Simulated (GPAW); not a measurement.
# BaF2 (Frankdicksonite): one start, several treatments of the self-energy

Wanted: the gap of BaF2 (Frankdicksonite) under several approximations, with cost.

Calculated with GPAW 26.7.0; PBE and many-body steps on it, plane waves.

Report form: the programs' logs are mostly left out.

### Step 1. Set-up

The structure is cubic, space group Fm-3m (No. 225). The conventional cell has a = 6.200 Å, b = 6.200 Å, c = 6.200 Å, α = 90.00°, β = 90.00°, γ = 90.00°. Nearest to Ba lie 8 F at 2.68 Å. F has 4 Ba at 2.68 Å nearest. Farther neighbours and most contacts between anions are not listed.

Structure file:

```cif
data_structure
_symmetry_space_group_name_H-M 'P 1'
_symmetry_Int_Tables_number 1
_cell_length_a 4.3841
_cell_length_b 4.3841
_cell_length_c 4.3841
_cell_angle_alpha 60.000
_cell_angle_beta 60.000
_cell_angle_gamma 60.000
_cell_volume 59.58
loop_
_atom_site_label
_atom_site_type_symbol
_atom_site_fract_x
_atom_site_fract_y
_atom_site_fract_z
_atom_site_occupancy
Ba1 Ba 0.00000 0.00000 0.00000 1
F2 F 0.25000 0.25000 0.25000 1
F3 F 0.75000 0.75000 0.75000 1
```

The cell and positions come from the Crystallography Open Database and are kept as given unless a step says otherwise. Spin-orbit coupling is left out unless a step names it.

### Step 2. Empty states on the mesh, 4×4×4 mesh, 258 bands

This step: GPAW 26.7.0; DFT, PBE, plane waves, PAW.

The sums over transitions need many empty states on a uniform mesh; this step solves for them.

run.py

```python
import json
import numpy as np
from gpaw.mpi import world
from gpaw import GPAW

calc = GPAW('gs.gpw').fixed_density(kpts={'size': (4, 4, 4), 'gamma': True},
    parallel={'domain': 1, 'band': 1},
    txt='nscf.txt')
calc.diagonalize_full_hamiltonian(nbands=258)
calc.write('full.gpw', mode='all')
res = {}
kpts = calc.get_ibz_k_points()
res['kpts'] = kpts
res['eigenvalues'] = [calc.get_eigenvalues(kpt=k) for k in range(len(kpts))]
res['n_electrons'] = calc.get_number_of_electrons()

if world.rank == 0:
    with open('result.json', 'w') as f:
        json.dump(res, f, default=lambda x: x.tolist())
```

Launch:

```bash
$ mpirun -n 4 gpaw python run.py
```

The job ended after 18 s (4 MPI ranks of Arm Neoverse V2, shared host; peak memory 1.9 GiB; 73 s of CPU time).

Numbers from this step:

```
gap                                                           : 6.783 eV
k of the valence top                                          : 0.5, 0.25, 0.25
k of the conduction bottom                                    : 0, 0, 0
least direct gap                                              : 6.865 eV
k points computed                                             : 8
lowest point of the top converged band, above the valence top : 137.9074 eV
```

On this mesh the gap is 6.783 eV.

### Step 3. G0W0, Godby-Needs plasmon pole

G0W0 replaces the xc potential by the self-energy, built once from these orbitals. Only a window of levels is corrected, while the sums run over the empty bands that the input names.

This step: G0W0 with a vertex from the rALDA kernel on PBE, plane waves, PAW.

run.py

```python
import json
import numpy as np
from gpaw.mpi import world
from gpaw.response.g0w0 import G0W0

gw = G0W0('full.gpw',
    filename='gw',
    kpts=[0, 4],
    bands=(10, 14),
    ecut=150,
    nbands=248,
    integrate_gamma='WS',
    ppa=True,
    xc='rALDA',
    fxc_mode=None,
    fxc_modes=['GWP', 'GWS', 'GWG'],
    do_GW_too=True)
gw.calculate()
res = {mode: {k: v for k, v in r.items() if k != 'sigma_eskwn'}
       for mode, r in gw.all_results.items()}

if world.rank == 0:
    with open('result.json', 'w') as f:
        json.dump(res, f, default=lambda x: x.tolist())
```

Launch:

```bash
$ mpirun -n 4 gpaw python run.py
```

Elapsed: 7.6 min, on 4 MPI ranks; peak memory 4.5 GiB; 31 min of CPU time.

Numbers from this step:

* gap with the vertex in the polarisability: 9.066 eV
* gap with the vertex in the self-energy: 9.911 eV
* gap with the vertex in both: 9.610 eV
* G0W0 gap on the points computed: 9.415 eV
* least direct G0W0 gap on the computed points: 9.527 eV
* Z at the valence top: 0.7931
* Z at the conduction bottom: 0.8912
* starting gap on the mesh: 6.783 eV
* k of the valence top: 0.5, 0.25, 0.25
* k of the conduction bottom: 0, 0, 0

The gap on the mesh goes from 6.78 eV to 9.41 eV, a correction of +2.63 eV.

### Step 4. G0W0 with rALDA vertex

Changes to run.py since step 3:

```diff
@@ -9,4 +9,4 @@
     bands=(10, 14),
-    ecut=150,
-    nbands=248,
+    ecut=90,
+    nbands=115,
     integrate_gamma='WS',
@@ -14,5 +14,3 @@
     xc='rALDA',
-    fxc_mode=None,
-    fxc_modes=['GWP', 'GWS', 'GWG'],
-    do_GW_too=True)
+    fxc_mode='GWG')
 gw.calculate()
```

Launch:

```bash
$ mpirun -n 4 gpaw python run.py
```

It took 76 s on 4 MPI ranks; peak memory 2.8 GiB.

Numbers from this step:

```yaml
quasiparticle_gap_on_the_points_computed: 9.591 eV
least_direct_quasiparticle_gap_on_the_computed_points: 9.705 eV
z_at_the_valence_top: 0.7977
z_at_the_conduction_bottom: 0.9035
starting_gap_on_the_mesh: 6.783 eV
k_of_the_valence_top: 0.5, 0.25, 0.25
k_of_the_conduction_bottom: 0, 0, 0
```

Against G0W0 in GPAW (4×4×4 mesh, 248 bands, screening to 150 eV, Godby-Needs plasmon pole), the gap moves by +0.176 eV.

### Step 5. Side by side

Times are wall times on 4 MPI ranks of Arm Neoverse V2, shared host, good to a factor of about two.

```
                           run   mesh  bands  screening cutoff (eV)  DFT gap (eV)  gap on the mesh (eV)  direct (eV)     time
G0W0, Godby-Needs plasmon pole  4×4×4    248                    150         6.783                 9.415        9.527  7.6 min
        G0W0 with rALDA vertex  4×4×4    115                     90         6.783                 9.591        9.705     76 s
```

### Step 6. Summary of results

| Item | Value |
| --- | --- |
| G0W0, Godby-Needs plasmon pole | 9.415 eV |
| G0W0 with rALDA vertex | 9.591 eV |
| known limits | not at the basis limit; no spin-orbit coupling |

What this shows: G0W0 with rALDA vertex: +0.176 eV against G0W0, Godby-Needs plasmon pole, at other bands or cutoff, so not like for like. With the rALDA kernel as a vertex the gap is 9.07 eV (in the polarisability), 9.91 eV (in the self-energy) and 9.61 eV (in both), against 9.41 eV without. Bands and cutoff are finite, so the gap is not at the basis limit. The miss can reach some tenths of an eV and take either sign; the mesh is an error of its own. These stock PAW sets were not made for GW. In the G0W0 runs levels were corrected at 2 k points alone, so a gap called «on the mesh» is the least over those, and an edge elsewhere would be missed. The many-body steps are scalar-relativistic: spin-orbit coupling is not in them.

[Paths, hosts, dates, memory and timing lines, banners, echoed tables and standing remarks are left out of the program output.]

[Logs are printed without paths, hosts, clocks, repeated set-up lines and the standing remarks that a program may print on its own settings, such as how far it seeks lower states.]

[Runs of the session that timed out or met a known fault of the program may be left out.]

[Hosts, paths, dates, database ids (printed as entryN), source tags and the programs' standing remarks are cut or masked in the printed files.]
